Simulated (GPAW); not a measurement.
**HfS2: convergence and level of theory in optics**

Aim: to see which settings the spectrum of HfS2 depends on, and what each costs.

Program: GPAW 26.7.0. Level of theory: DFT, LDA, plane-wave PAW (GPAW data sets), scalar-relativistic, RPA, optical limit. Results are calculated unless marked as measured.

**1. The starting structure**

It takes space group P-3m1 (No. 164, trigonal). Conventional cell: a = 3.640 Å, b = 3.640 Å, c = 6.056 Å, α = 90.00°, β = 90.00°, γ = 120.00°. Nearest to Hf lie 6 S at 2.54 Å. S has 3 Hf at 2.54 Å nearest. Farther neighbours and most contacts between anions are not listed.

**2. Ground state**

The self-consistent density comes first; it also tells whether there is a gap, which decides the occupations and the need for a Drude term.

This step: DFT, LDA, plane-wave PAW (GPAW data sets), scalar-relativistic, ground state (GPAW 26.7.0).

Contents of gs.py:

```python
from ase import Atoms
from ase.dft.bandgap import bandgap
from gpaw import GPAW, PW, FermiDirac

atoms = Atoms(['Hf', 'S', 'S'],
              cell=[[3.639664179986, 0.000000000000, 0.000000000000],
                    [-1.819832089993, 3.152041641112, 0.000000000000],
                    [0.000000000000, 0.000000000000, 6.055562470000]],
              scaled_positions=[[0.000000000000, 0.000000000000, 0.000000000000],
                                [0.333333333333, 0.666666666667, 0.236047950000],
                                [0.666666666667, 0.333333333333, 0.763952050000]],
              pbc=[True, True, True])
atoms.calc = GPAW(mode=PW(400), xc='LDA', kpts={'size': (9, 9, 4), 'gamma': True},
                  occupations=FermiDirac(0.05), maxiter=150, txt='gs.txt')
print('energy (eV)', atoms.get_potential_energy())
print('Fermi level (eV)', atoms.calc.get_fermi_level())
print('valence electrons', atoms.calc.get_number_of_electrons())
print('gap (eV)', bandgap(atoms.calc, output=None)[0])
print('direct gap (eV)', bandgap(atoms.calc, direct=True, output=None)[0])
atoms.calc.write('gs.gpw')
```

On the command line:

```console
> OMP_NUM_THREADS=1 python gs.py
```

Numbers of over 12 decimals in the logs are rounded to 6 here.

Log:

```text
__  _  _
 | _ |_)|_||  |
 |__||  | ||/\| - 26.7.0

Versions:
  Python: 3.12.14
  ASE:    3.29.0
  Numpy:  2.5.5
  Scipy:  1.18.1
  Libxc:  7.0.0

Input parameters:
  mode=PW(ecut=400.0),
  kpts=MonkhorstPack(size=(9, 9, 4), gamma=True),
  maxiter=150,
  occupations=Occupations(name='fermi-dirac', width=0.05, fixmagmom=False),
  xc=XC(name='LDA')

Diagonalizing LCAO Hamiltonian
Converting LCAO to pw mode

            S

[...]
|         17 |        10.080 |     0.000 |
|         18 |        10.327 |     0.000 |

Gap: 1.058 eV
Transition (v -> c):
  (s=0, k=4, n=11, [0.11, 0.00, 0.00]) -> (s=0, k=35, n=12, [0.44, 0.00, 0.50])
Direct/indirect transitions are different
Direct gap: 1.835 eV
Transition at: (s=0, k=18, n=11, [0.33, 0.00, -0.25])

--- standard output ---
energy (eV) -22.381645
Fermi level (eV) 5.117161
valence electrons 24.0
gap (eV) 1.058258
direct gap (eV) 1.834691
[key lines of the parts left out:]
Converged in 9 steps
Free energy:     -22.381646
dipole moment: (-6.631763, -11.486551, -22.067451)  # |e|*Ang
```

Run time: 20 s. Hardware: 1 thread of Arm Neoverse V1, shared host; peak memory 0.16 GiB.

Read-outs, printed or worked out from the files:

```
energy                 : -22.38 eV
Fermi energy           : 5.117 eV
gap on the k-mesh      : 1.058 eV
direct gap on the mesh : 1.835 eV
electrons              : 24
```

There is a gap, 1.06 eV on this mesh (points off the mesh can give less), so no carriers' term is needed.

**3. Bands for the response**

At the fixed density, many empty bands are solved on the mesh of the response, since the spectrum sums over them.

This step: DFT, LDA, plane-wave PAW (GPAW data sets), scalar-relativistic, bands at fixed density (GPAW 26.7.0).

Contents of nscf.py:

```python
from ase.dft.bandgap import bandgap
from gpaw import GPAW, FermiDirac

calc = GPAW('gs.gpw').fixed_density(kpts={'size': (12, 12, 8), 'gamma': True}, nbands=52, convergence={'bands': 46},
                                    occupations=FermiDirac(0.001), txt='nscf.txt')
print('gap (eV)', bandgap(calc, output=None)[0])
print('direct gap (eV)', bandgap(calc, direct=True, output=None)[0])
print('top band over the Fermi level (eV)', min(calc.get_eigenvalues(kpt=k)[45] for k in range(len(calc.get_ibz_k_points()))) - calc.get_fermi_level())
calc.write('full.gpw', mode='all')
```

On the command line:

```console
> OMP_NUM_THREADS=1 python nscf.py
```

Log:

```text
Diagonalizing LCAO Hamiltonian
Converting LCAO to pw mode
convergence criteria:
- Maximum integral of absolute [eigenst]ate change: 4e-08 eV^2 / valence electron
maximum number of iterations: 150

SCF iterations
|iter     |      energy | eigst |  dens |
|iter:   1||             | +3.43 |       |
|iter:   2||             | +2.20 |       |
|iter:   3||             | +1.22 |       |
[...]
|iter:  11||             | -6.21 |       |
|iter:  12||             | -6.93 |       |
|iter:  13||             | -7.51c|       |
SCF steps: 13
  __  _  _
 | _ |_)|_||  |
 |__||  | ||/\| - 26.7.0

Versions:
  Python: 3.12.14
  ASE:    3.29.0
  Numpy:  2.5.5
  Scipy:  1.18.1
  Libxc:  7.0.0

Input parameters:
  mode=PW(ecut=400.0),
  convergence={'bands': 46},
  gpts=array([18, 18, 28]),
  kpts=MonkhorstPack(size=(12, 12, 8), gamma=True),
  maxiter=150,
  nbands=52,
  occupations=Occupations(name='fermi-dirac', width=0.001, fixmagmom=False),
  parallel={},
  xc=XC(name='LDA')

--- standard output ---
gap (eV) 1.039951
direct gap (eV) 1.783540
top band over the Fermi level (eV) 27.036464
```

Run time: 3.4 min. Hardware: 1 thread; peak memory 0.32 GiB.

Read-outs, printed or worked out from the files:

| Quantity | Value |
| --- | --- |
| gap on the k-mesh | 1.040 eV |
| direct gap on the mesh | 1.784 eV |

**4. Dielectric function, RPA**

Local fields let the induced charge screen the field inside the cell, which as a rule lowers ε, most along directions where the density is uneven.

This step: DFT, LDA, plane-wave PAW (GPAW data sets), scalar-relativistic, RPA, optical limit (GPAW 26.7.0).

Contents of df.py:

```python
from gpaw.response.df import DielectricFunction

df = DielectricFunction('full.gpw', frequencies={'type': 'nonlinear', 'domega0': 0.03, 'omega2': 8},
                        ecut=80,
                        eta=0.1,
                        nbands=46,
                        txt='df.txt')
for direction in ['x', 'z']:
    df.get_dielectric_function(xc='RPA', direction=direction, filename=f'df_{direction}.csv')
```

On the command line:

```console
> OMP_NUM_THREADS=1 python df.py
```

Log:

```text
Using integrator: PointIntegrator
NonLinearFrequencyDescriptor(from 0.000 to 92.916 eV, 534 points)
Nonperiodic BCs:  [False False False]
Using integrator: PointIntegrator
NonLinearFrequencyDescriptor(from 0.000 to 92.916 eV, 534 points)
Nonperiodic BCs:  [False False False]

Calculating chi0 body with:
    Ground state adapter containing:
    Number of spins: 1
    Number of kpoints: 1152
    Number of irreducible kpoints: 131
    Number of completely occupied states: 12
    Number of partially occupied states: 12

    Linear response parametrization:
    q_c: [0.0, 0.0, 0.0]
[...]
Calculating chi0 optical extensions with:
    Ground state adapter containing:
    Number of spins: 1
    Number of kpoints: 1152
    Number of irreducible kpoints: 131
    Number of completely occupied states: 12
    Number of partially occupied states: 12

    Linear response parametrization:
    Number of frequency points: 534
    Planewave cutoff: 80.0
    Number of bands: 46
    Number of planewaves: 111
    Broadening (eta): 0.1
Integrating chi0 head and wings.

Symmetries of q_c:
    Direct symmetries (Uq -> q): 12
    Indirect symmetries (TUq -> q): 0
In total 12 allowed symmetries.

131 groups of equivalent kpoints. 88.628472% reduction.

Integral kind: spectral function wings
```

Wall time 36 s (1 thread); peak memory 0.53 GiB.

Read-outs, printed or worked out from the files:

- electronic dielectric constant ε∞, mean over x, y and z (by symmetry where fewer were run): 7.680
- main peak of Im epsilon, first axis: 2.448 eV

The Im ε has structure finer than the step of the table below, so its rows give means over 0.5 eV, whole bins alone (the curve runs from 0 to 19.9 eV). Peaks (eV: height): E ∥ x 2.43: 17.5, 6.12: 8.12; E ∥ z 2.24: 1.97, 3.02: 2.04, 9.75: 5.78.

Values under the direct gap are tails of Lorentzian lines. Table of Im ε by photon energy; means over each step:

| photon energy (eV) | E ∥ x | E ∥ z |
| --- | --- | --- |
| 0.5 | 0.0924 | 0.0181 |
| 1.0 | 0.249 | 0.0489 |
| 1.5 | 0.849 | 0.203 |
| 2.0 | 6.64 | 1.31 |
| 2.5 | 13.8 | 1.46 |
| 3.0 | 10.3 | 1.69 |
| 3.5 | 3.67 | 1.17 |
| 4.0 | 3.23 | 1.33 |
| 4.5 | 4.09 | 1.10 |
| 5.0 | 5.00 | 1.63 |
| 5.5 | 6.84 | 2.08 |
| 6.0 | 7.55 | 2.04 |
| 6.5 | 7.30 | 2.00 |
| 7.0 | 6.68 | 2.32 |
| 7.5 | 5.06 | 3.45 |
| 8.0 | 4.46 | 3.88 |
| 8.5 | 4.08 | 4.22 |
| 9.0 | 3.38 | 4.09 |
| 9.5 | 3.34 | 5.11 |
| 10.0 | 2.97 | 4.83 |
| 10.5 | 2.22 | 4.10 |
| 11.0 | 1.48 | 3.65 |
| 11.5 | 1.22 | 2.65 |
| 12.0 | 1.21 | 1.81 |
| 12.5 | 1.29 | 1.67 |
| 13.0 | 1.35 | 1.61 |
| 13.5 | 1.40 | 1.76 |
| 14.0 | 1.34 | 2.00 |
| 14.5 | 1.19 | 1.76 |
| 15.0 | 1.20 | 1.65 |
| 15.5 | 1.13 | 1.63 |
| 16.0 | 0.975 | 1.28 |
| 16.5 | 0.846 | 1.14 |
| 17.0 | 0.712 | 1.15 |
| 17.5 | 0.698 | 1.08 |
| 18.0 | 0.642 | 0.911 |
| 18.5 | 0.539 | 0.809 |
| 19.0 | 0.483 | 0.747 |
| 19.5 | 0.469 | 0.612 |

**5. Fewer bands**

Against step 4, at the same geometry, the band count changes.

How many empty bands does the window need?

df.py: that of step 4 with these lines changed.

```diff
@@ -5,5 +5,5 @@
                         eta=0.1,
-                        nbands=46,
+                        nbands=23,
                         txt='df.txt')
-for direction in ['x', 'z']:
+for direction in ['x']:
     df.get_dielectric_function(xc='RPA', direction=direction, filename=f'df_{direction}.csv')
```

On the command line:

```console
> OMP_NUM_THREADS=1 python df.py
```

Log:

```text
Using integrator: PointIntegrator
NonLinearFrequencyDescriptor(from 0.000 to 75.754 eV, 514 points)
Nonperiodic BCs:  [False False False]
Using integrator: PointIntegrator
NonLinearFrequencyDescriptor(from 0.000 to 75.754 eV, 514 points)
Nonperiodic BCs:  [False False False]

Calculating chi0 body with:
    Ground state adapter containing:
    Number of spins: 1
    Number of kpoints: 1152
    Number of irreducible kpoints: 131
    Number of completely occupied states: 12
    Number of partially occupied states: 12

    Linear response parametrization:
    q_c: [0.0, 0.0, 0.0]
[...]
Calculating chi0 optical extensions with:
    Ground state adapter containing:
    Number of spins: 1
    Number of kpoints: 1152
    Number of irreducible kpoints: 131
    Number of completely occupied states: 12
    Number of partially occupied states: 12

    Linear response parametrization:
    Number of frequency points: 514
    Planewave cutoff: 80.0
    Number of bands: 23
    Number of planewaves: 111
    Broadening (eta): 0.1
Integrating chi0 head and wings.

Symmetries of q_c:
    Direct symmetries (Uq -> q): 12
    Indirect symmetries (TUq -> q): 0
In total 12 allowed symmetries.

131 groups of equivalent kpoints. 88.628472% reduction.

Integral kind: spectral function wings
```

Elapsed: 18 s, on 1 thread; peak memory 0.52 GiB.

Numbers from this step:

```
electronic dielectric constant ε∞ along x : 9.243
main peak of Im epsilon, first axis       : 2.452 eV
```

The runs together. Im ε against photon energy; read off at these points:

| photon energy (eV) | base run | fewer bands |
| --- | --- | --- |
| 0.00 | 0 | 0 |
| 0.50 | 0.0902 | 0.0886 |
| 1.00 | 0.239 | 0.234 |
| 1.50 | 0.711 | 0.693 |
| 2.00 | 5.53 | 5.33 |
| 2.43 | 17.5 | 17.1 |
| 2.50 | 16.6 | 16.4 |
| 3.00 | 11.3 | 11.3 |
| 3.50 | 3.07 | 3.15 |
| 4.00 | 3.25 | 3.28 |
| 4.50 | 4.59 | 4.58 |
| 5.00 | 4.92 | 4.85 |
| 5.50 | 7.15 | 7.09 |
| 6.00 | 7.82 | 7.77 |
| 6.12 | 8.12 | 8.08 |
| 6.18 | 8.11 | 8.08 |
| 6.50 | 7.22 | 7.26 |
| 7.00 | 6.80 | 6.93 |
| 7.50 | 5.02 | 5.13 |
| 8.00 | 4.59 | 4.67 |
| 8.50 | 4.20 | 4.26 |
| 9.00 | 3.38 | 3.44 |
| 9.50 | 3.36 | 3.42 |
| 10.00 | 3.11 | 3.20 |
| 10.50 | 2.21 | 2.31 |
| 11.00 | 1.42 | 1.49 |
| 11.50 | 1.20 | - |
| 12.00 | 1.17 | - |
| 12.50 | 1.27 | - |
| 13.00 | 1.32 | - |
| 13.50 | 1.37 | - |
| 14.00 | 1.34 | - |
| 14.50 | 1.18 | - |
| 15.00 | 1.19 | - |
| 15.50 | 1.14 | - |
| 16.00 | 0.978 | - |
| 16.50 | 0.853 | - |
| 17.00 | 0.706 | - |
| 17.50 | 0.714 | - |
| 18.00 | 0.641 | - |
| 18.50 | 0.527 | - |
| 19.00 | 0.479 | - |
| 19.50 | 0.472 | - |

ε∞ along x goes from 9.37 to 9.24 and the main peak stays at 2.45 eV, at about the same cost with the bands' step included (this step alone took 18 s, against 36 s). The two runs hold different numbers of directions, so their times don't compare closely.

**6. Broadening, 0.02 eV**

The broadening is typed; it stands in for lifetimes and for the finite mesh, and it sets peak heights.

df.py: that of step 5 with these lines changed.

```diff
@@ -4,4 +4,4 @@
                         ecut=80,
-                        eta=0.1,
-                        nbands=23,
+                        eta=0.02,
+                        nbands=46,
                         txt='df.txt')
```

On the command line:

```console
> OMP_NUM_THREADS=1 python df.py
```

Log:

```text
Using integrator: PointIntegrator
NonLinearFrequencyDescriptor(from 0.000 to 92.916 eV, 534 points)
Nonperiodic BCs:  [False False False]
Using integrator: PointIntegrator
NonLinearFrequencyDescriptor(from 0.000 to 92.916 eV, 534 points)
Nonperiodic BCs:  [False False False]

Calculating chi0 body with:
    Ground state adapter containing:
    Number of spins: 1
    Number of kpoints: 1152
    Number of irreducible kpoints: 131
    Number of completely occupied states: 12
    Number of partially occupied states: 12

    Linear response parametrization:
    q_c: [0.0, 0.0, 0.0]
[...]
Calculating chi0 optical extensions with:
    Ground state adapter containing:
    Number of spins: 1
    Number of kpoints: 1152
    Number of irreducible kpoints: 131
    Number of completely occupied states: 12
    Number of partially occupied states: 12

    Linear response parametrization:
    Number of frequency points: 534
    Planewave cutoff: 80.0
    Number of bands: 46
    Number of planewaves: 111
    Broadening (eta): 0.02
Integrating chi0 head and wings.

Symmetries of q_c:
    Direct symmetries (Uq -> q): 12
    Indirect symmetries (TUq -> q): 0
In total 12 allowed symmetries.

131 groups of equivalent kpoints. 88.628472% reduction.

Integral kind: spectral function wings
```

Elapsed: 35 s, on 1 thread; peak memory 0.53 GiB.

Read-outs, printed or worked out from the files:

```
electronic dielectric constant ε∞ along x : 9.378
```

The sum runs over mesh points 0.17 Å⁻¹ apart with no interpolation, so peaks are partly noise of the mesh and static values carry its error.

The Im ε has structure finer than the step of the table below, so its rows give means over 0.5 eV, whole bins alone (the curve runs from 0 to 19.9 eV). Peaks (eV: height): base run 2.43: 17.5, 6.12: 8.12; broadening, 0.02 eV 1.91: 6.38, 2.17: 18.9, 2.47: 27.7, 3.10: 16.4, 5.56: 8.72, 6.02: 9.01.

The runs together. Table of Im ε by photon energy; means over each step:

| photon energy (eV) | base run | broadening, 0.02 eV |
| --- | --- | --- |
| 0.5 | 0.0924 | 0.0185 |
| 1.0 | 0.249 | 0.0502 |
| 1.5 | 0.849 | 0.195 |
| 2.0 | 6.64 | 6.77 |
| 2.5 | 13.8 | 15.4 |
| 3.0 | 10.3 | 11.7 |
| 3.5 | 3.67 | 2.57 |
| 4.0 | 3.23 | 2.99 |
| 4.5 | 4.09 | 4.05 |
| 5.0 | 5.00 | 4.86 |
| 5.5 | 6.84 | 7.12 |
| 6.0 | 7.55 | 7.89 |
| 6.5 | 7.30 | 7.39 |
| 7.0 | 6.68 | 6.99 |
| 7.5 | 5.06 | 5.07 |
| 8.0 | 4.46 | 4.47 |
| 8.5 | 4.08 | 4.10 |
| 9.0 | 3.38 | 3.31 |
| 9.5 | 3.34 | 3.43 |
| 10.0 | 2.97 | 3.01 |
| 10.5 | 2.22 | 2.23 |
| 11.0 | 1.48 | 1.38 |
| 11.5 | 1.22 | 1.15 |
| 12.0 | 1.21 | 1.16 |
| 12.5 | 1.29 | 1.28 |
| 13.0 | 1.35 | 1.35 |
| 13.5 | 1.40 | 1.41 |
| 14.0 | 1.34 | 1.36 |
| 14.5 | 1.19 | 1.16 |
| 15.0 | 1.20 | 1.22 |
| 15.5 | 1.13 | 1.13 |
| 16.0 | 0.975 | 0.977 |
| 16.5 | 0.846 | 0.845 |
| 17.0 | 0.712 | 0.690 |
| 17.5 | 0.698 | 0.700 |
| 18.0 | 0.642 | 0.642 |
| 18.5 | 0.539 | 0.525 |
| 19.0 | 0.483 | 0.471 |
| 19.5 | 0.469 | 0.465 |

ε∞ along x hardly moves (9.370 to 9.378), at about the same cost with the bands' step included (this step alone took 35 s, against 36 s). The two runs hold different numbers of directions, so their times don't compare closely.

**7. A changed input**

In this try the input is made faulty on purpose, to show what that does.

df.py: that of step 6 with these lines changed.

```diff
@@ -4,4 +4,4 @@
                         ecut=80,
-                        eta=0.02,
-                        nbands=46,
+                        eta=0.1,
+                        nbands=13,
                         txt='df.txt')
```

On the command line:

```console
> OMP_NUM_THREADS=1 python df.py
```

Log:

```text
Using integrator: PointIntegrator
NonLinearFrequencyDescriptor(from 0.000 to 64.819 eV, 497 points)
Nonperiodic BCs:  [False False False]
Using integrator: PointIntegrator
NonLinearFrequencyDescriptor(from 0.000 to 64.819 eV, 497 points)
Nonperiodic BCs:  [False False False]

Calculating chi0 body with:
    Ground state adapter containing:
    Number of spins: 1
    Number of kpoints: 1152
    Number of irreducible kpoints: 131
    Number of completely occupied states: 12
    Number of partially occupied states: 12

    Linear response parametrization:
    q_c: [0.0, 0.0, 0.0]
    Number of frequency points: 497
    Planewave cutoff: 80.0
    Number of bands: 13
    Number of planewaves: 111
    Broadening (eta): 0.1

Integrating chi0 body.

Symmetries of q_c:
    Direct symmetries (Uq -> q): 12
    Indirect symmetries (TUq -> q): 0
In total 12 allowed symmetries.

131 groups of equivalent kpoints. 88.628472% reduction.

Integral kind: spectral function

Calculating chi0 optical extensions with:
    Ground state adapter containing:
    Number of spins: 1
    Number of kpoints: 1152
    Number of irreducible kpoints: 131
    Number of completely occupied states: 12
    Number of partially occupied states: 12

    Linear response parametrization:
    Number of frequency points: 497
    Planewave cutoff: 80.0
    Number of bands: 13
    Number of planewaves: 111
    Broadening (eta): 0.1
Integrating chi0 head and wings.

Symmetries of q_c:
    Direct symmetries (Uq -> q): 12
    Indirect symmetries (TUq -> q): 0
In total 12 allowed symmetries.

131 groups of equivalent kpoints. 88.628472% reduction.

Integral kind: spectral function wings
```

The job ended after 10 s (1 thread; peak memory 0.51 GiB).

The run finished. A setting was moved off its sound value on purpose, so it serves as a test and not as the result.

The fault put into the input: too few bands in the response.

The cure is to go back to the base run's input.

ε∞ along x goes from 9.37 to 5.64 and the main peak goes from 2.45 to 2.46 eV, at about the same cost with the bands' step included (this step alone took 10 s, against 36 s).

The Im ε has structure finer than the step of the table below, so its rows give means over 0.5 eV, whole bins alone (the curve runs from 0 to 19.9 eV). Peaks (eV: height): sound run 2.43: 17.5, 6.12: 8.12; this run 2.47: 16.8, 3.10: 11.5.

The runs together. The Im ε by photon energy; means over each step:

| photon energy (eV) | sound run | this run |
| --- | --- | --- |
| 0.5 | 0.0924 | 0.0769 |
| 1.0 | 0.249 | 0.210 |
| 1.5 | 0.849 | 0.706 |
| 2.0 | 6.64 | 5.86 |
| 2.5 | 13.8 | 13.0 |
| 3.0 | 10.3 | 9.51 |
| 3.5 | 3.67 | 2.74 |
| 4.0 | 3.23 | 2.60 |
| 4.5 | 4.09 | 2.82 |
| 5.0 | 5.00 | 0.786 |
| 5.5 | 6.84 | 0.322 |
| 6.0 | 7.55 | 0.209 |
| 6.5 | 7.30 | 0.118 |
| 7.0 | 6.68 | 0.0469 |
| 7.5 | 5.06 | 0.0303 |
| 8.0 | 4.46 | 0.0227 |
| 8.5 | 4.08 | 0.0177 |
| 9.0 | 3.38 | 0.0143 |
| 9.5 | 3.34 | 0.0118 |
| 10.0 | 2.97 | 0.00993 |
| 10.5 | 2.22 | 0.00858 |
| 11.0 | 1.48 | 0.00765 |
| 11.5 | 1.22 | 0.00728 |
| 12.0 | 1.21 | 0.00911 |
| 12.5 | 1.29 | 0.0257 |
| 13.0 | 1.35 | 0.0586 |
| 13.5 | 1.40 | 0.0934 |
| 14.0 | 1.34 | 0.0705 |
| 14.5 | 1.19 | 0.0227 |
| 15.0 | 1.20 | 0.00892 |
| 15.5 | 1.13 | 0.00379 |
| 16.0 | 0.975 | 0.00289 |
| 16.5 | 0.846 | 0.00241 |
| 17.0 | 0.712 | 0.00209 |
| 17.5 | 0.698 | 0.00186 |
| 18.0 | 0.642 | 0.00167 |
| 18.5 | 0.539 | 0.00152 |
| 19.0 | 0.483 | 0.00139 |
| 19.5 | 0.469 | 0.00128 |

[end of part 1 of 2]

[Machine, clock and banner lines and Python warnings are left out of the logs.]

[Logs are printed without paths, hosts, clocks, repeated set-up lines and the standing remarks that a program may print on its own settings, such as how far it seeks lower states.]

[Hosts, paths, dates, database ids (printed as entryN), source tags and the programs' standing remarks are cut or masked in the printed files.]
